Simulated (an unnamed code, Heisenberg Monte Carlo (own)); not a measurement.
# Fe2Si: a mean-field model with two kinds of site, by hand

Fe2Si holds two kinds of magnetic site. Work out the mean-field ordering temperature by hand from the computed couplings, and check the program's value.

Calculated with the unnamed code; PBEsol; plane-wave spin-polarised DFT, collinear, default PAW files, exchange couplings from one run's states.

In doubt: couplings from runs with rigid moments are approximate, which bears on exchange couplings and what follows from them.

## Step 1: Set-up

It takes space group P4/mmm (No. 123, tetragonal). Conventional cell: a = 2.797 Å, b = 2.797 Å, c = 8.332 Å, α = 90.00°, β = 90.00°, γ = 90.00°. Nearest to Fe lie 4 Si at 2.38 Å and 4 Fe at 2.45 Å. Fe has 8 Si at 2.42 Å nearest. Fe has 12 Fe at 2.45 to 2.80 Å and 2 Si at 2.77 Å nearest. Nearest to Si lie 9 Fe at 2.38 to 2.77 Å and 5 Si at 2.80 Å. Farther neighbours are not listed.

## Step 2: The couplings

The input, input.yaml:

```yaml
crystal:
  lattice:
    - [2.797184, 0.0, 0.0]
    - [0.0, 2.797184, 0.0]
    - [0.0, 0.0, 16.663322]
  atoms:
    - { symbol: Fe, position: [0.0, 0.0, 0.413083], spin: -1.1 }
    - { symbol: Fe, position: [0.0, 0.0, 0.913083], spin: 1.1 }
    - { symbol: Fe, position: [0.0, 0.0, 0.086917], spin: 1.1 }
    - { symbol: Fe, position: [0.0, 0.0, 0.586917], spin: -1.1 }
    - { symbol: Fe, position: [0.0, 0.0, 0.25] }
    - { symbol: Fe, position: [0.0, 0.0, 0.75] }
    - { symbol: Fe, position: [0.5, 0.5, 0.0], spin: 2.6 }
    - { symbol: Fe, position: [0.5, 0.5, 0.5], spin: -2.6 }
    - { symbol: Si, position: [0.5, 0.5, 0.1659745] }
    - { symbol: Si, position: [0.5, 0.5, 0.6659745] }
    - { symbol: Si, position: [0.5, 0.5, 0.3340255] }
    - { symbol: Si, position: [0.5, 0.5, 0.8340255] }
magnetization:
  spin_polarized: true
kpoints:
  mp_grid: { grid: [12, 12, 2] }
  band_path:
    path:
      - [0.0, 0.0, 0.0]
      - [0.0, 0.5, 0.0]
      - [0.5, 0.5, 0.0]
      - [0.0, 0.0, 0.0]
      - [0.0, 0.0, 0.5]
      - [0.0, 0.5, 0.5]
      - [0.5, 0.5, 0.5]
    npoints: 11
hamiltonian:
  xc: pbesol
scf:
  occupations: { method: fermi_dirac, width: 0.15 }
  lower_state_search: "off"
output:
  write_bands: true
  eigenstates:
    nscf_kmesh: { grid: [12, 12, 2] }
    top_band: c144
    exchange_couplings:
      magnetic:
        - { site: 0 }
        - { site: 1 }
        - { site: 2 }
        - { site: 3 }
        - { site: 6 }
        - { site: 7 }
      moments: rigid
checkpoint:
  read: ground.run
```

On the command line:

```sh
$ dft run input.yaml --threads 4 --pin off --max-ram 8192MiB --backend cpu --events-out ev --progress --plain --runs-dir out
```

Numbers of over 12 decimals in the logs are rounded to 6 here.

The program printed:

```text
[...]
k-point 0 ↑: bands = [... 68 lower, 17.5331, 17.5999, 17.6041, 17.7169, 18.0198, 18.1304, 18.5161, 18.6154, ... 18 higher]
  k-point 1 ↑: bands = [... 68 lower, 17.6262, 17.6431, 17.6431, 17.7142, 18.0197, 18.1304, 18.5018, 18.6049, ... 18 higher]
  k-point 2 ↑: bands = [... 68 lower, 17.4872, 17.5232, 17.6106, 17.7113, 17.9345, 18.1723, 18.4455, 18.5589, ... 18 higher]
  k-point 55 ↓: bands = [... 68 lower, 18.3338, 18.3338, 18.3771, 18.4104, 18.5525, 18.6081, 18.9054, 18.9054, ... 18 higher]
[key lines of the parts left out:]
SCF converged after 3 iterations
Magnetization: 0.0000 μB (72.0000 up, 72.0000 down)
Free energy (F): -38081.873305 eV
Fermi energy:    17.922943 eV
```

Wall time 5.8 min (4 threads of AMD EPYC 7571, shared host); peak memory 1.9 GiB; 22 min of CPU time.

This run about the antiferromagnetic state, at rigid moments, gave the couplings below, with E = −Σ J_ij e_i·e_j over ordered pairs of unit vectors. The magnetic atoms fall into two kinds: Fe(A) (Fe1, Fe2, Fe3 and Fe4) and Fe(B) (Fe7 and Fe8). For one atom of each kind the table lists the shells whose term z × |J| reaches 1 % of the larger total from either end (a cut chosen so that the result stays within 4 % of the full sum); s is +1 for parallel and −1 for opposed moments in this state.

| from | to | distance (Å) | z | s | J (meV) | z s J (meV) |
| --- | --- | --- | --- | --- | --- | --- |
| Fe(A) | Fe(A) | 3.96 | 4 | +1 | -1.79 | -7.16 |
| Fe(A) | Fe(A) | 4.03 | 4 | +1 | 0.348 | 1.39 |
| Fe(A) | Fe(A) | 6.89 | 8 | +1 | -0.219 | -1.75 |
| Fe(A) | Fe(B) | 2.45 | 4 | +1 | 18.4 | 73.6 |
| Fe(A) | Fe(B) | 4.65 | 8 | +1 | 0.433 | 3.46 |
| Fe(A) | Fe(B) | 6.11 | 4 | +1 | 0.279 | 1.12 |
| Fe(B) | Fe(A) | 2.45 | 8 | +1 | 18.4 | 147 |
| Fe(B) | Fe(A) | 4.65 | 16 | +1 | 0.433 | 6.93 |
| Fe(B) | Fe(A) | 6.11 | 8 | +1 | 0.279 | 2.23 |
| Fe(B) | Fe(B) | 2.80 | 4 | +1 | -4.69 | -18.8 |
| Fe(B) | Fe(B) | 5.59 | 4 | +1 | -0.866 | -3.46 |
| Fe(B) | Fe(B) | 6.25 | 8 | +1 | 0.325 | 2.6 |

## Step 3: The molecular fields

Let m_A and m_B be the thermal means along each atom's own direction. Each pair counts twice, so an atom of kind a feels h_a = 2 Σ_b M_ab m_b, with M_ab the sum of z s J from a to the atoms of kind b. For classical unit spins m_a ≈ h_a/(3 k_BT) near the transition, so order sets in where k_BT = (2/3) λ, with λ the largest eigenvalue of M.

| M (meV) | to Fe(A) | to Fe(B) |
| --- | --- | --- |
| from Fe(A) | -7.520 | 78.18 |
| from Fe(B) | 156.4 | -19.62 |

λ = (M_AA + M_BB)/2 + √[((M_AA − M_BB)/2)² + M_AB M_BA] = -13.57 + √[(6.052)² + 12224] = 97.2 meV, so T = 2 × 97.16 / (3 × 0.08617) = 752 K. The program, with all shells, gives 782 K.

## Step 4: What came out

* largest eigenvalue of M: 97.2 meV
* mean-field temperature by hand: 752 K
* mean-field temperature of the program: 782 K

**Reading.** The 2 × 2 matrix gives a mean-field temperature of 752 K, 3.9 % from the program's value. The eigenvector has m_B/m_A = 1.3: just below the transition Fe(B) carries the larger order. With fluctuations the other estimates are 447 K by Tyablikov, 472 K by Monte Carlo (own code), smoothed heat-capacity peak and 150 K by its susceptibility peak.

To bear in mind: On simple test lattices, Monte Carlo cells of this size put the heat-capacity peak about 5 % under the transition. This exercise is set only for crystals whose listed pairs give the program's mean-field value within 4 %, so that agreement is no test of the method. Temperatures are for classical spins of fixed length. Couplings at rigid moments can miss size and sign. Moments collapsed or turned in other starts, so a Heisenberg model is a rough guide here. The cell is a computed entry of a database, at its computed volume; whether it is the phase that this substance takes at low temperature was not checked, so the results belong to this structure alone. The program's own search for lower states was off in the run that this rests on.

[Logs and program files are shortened in this print: banners, set-up blocks, solver, clock and traceback lines can be left out without a mark of their own.]

[Logs are printed without paths, hosts, clocks, repeated set-up lines and the standing remarks that a program may print on its own settings, such as how far it seeks lower states.]

[Hosts, paths, dates, database ids (printed as entryN), source tags and the programs' standing remarks are cut or masked in the printed files.]

[Where a cell is said to come from a database of computed structures, the database is the Materials Project.]
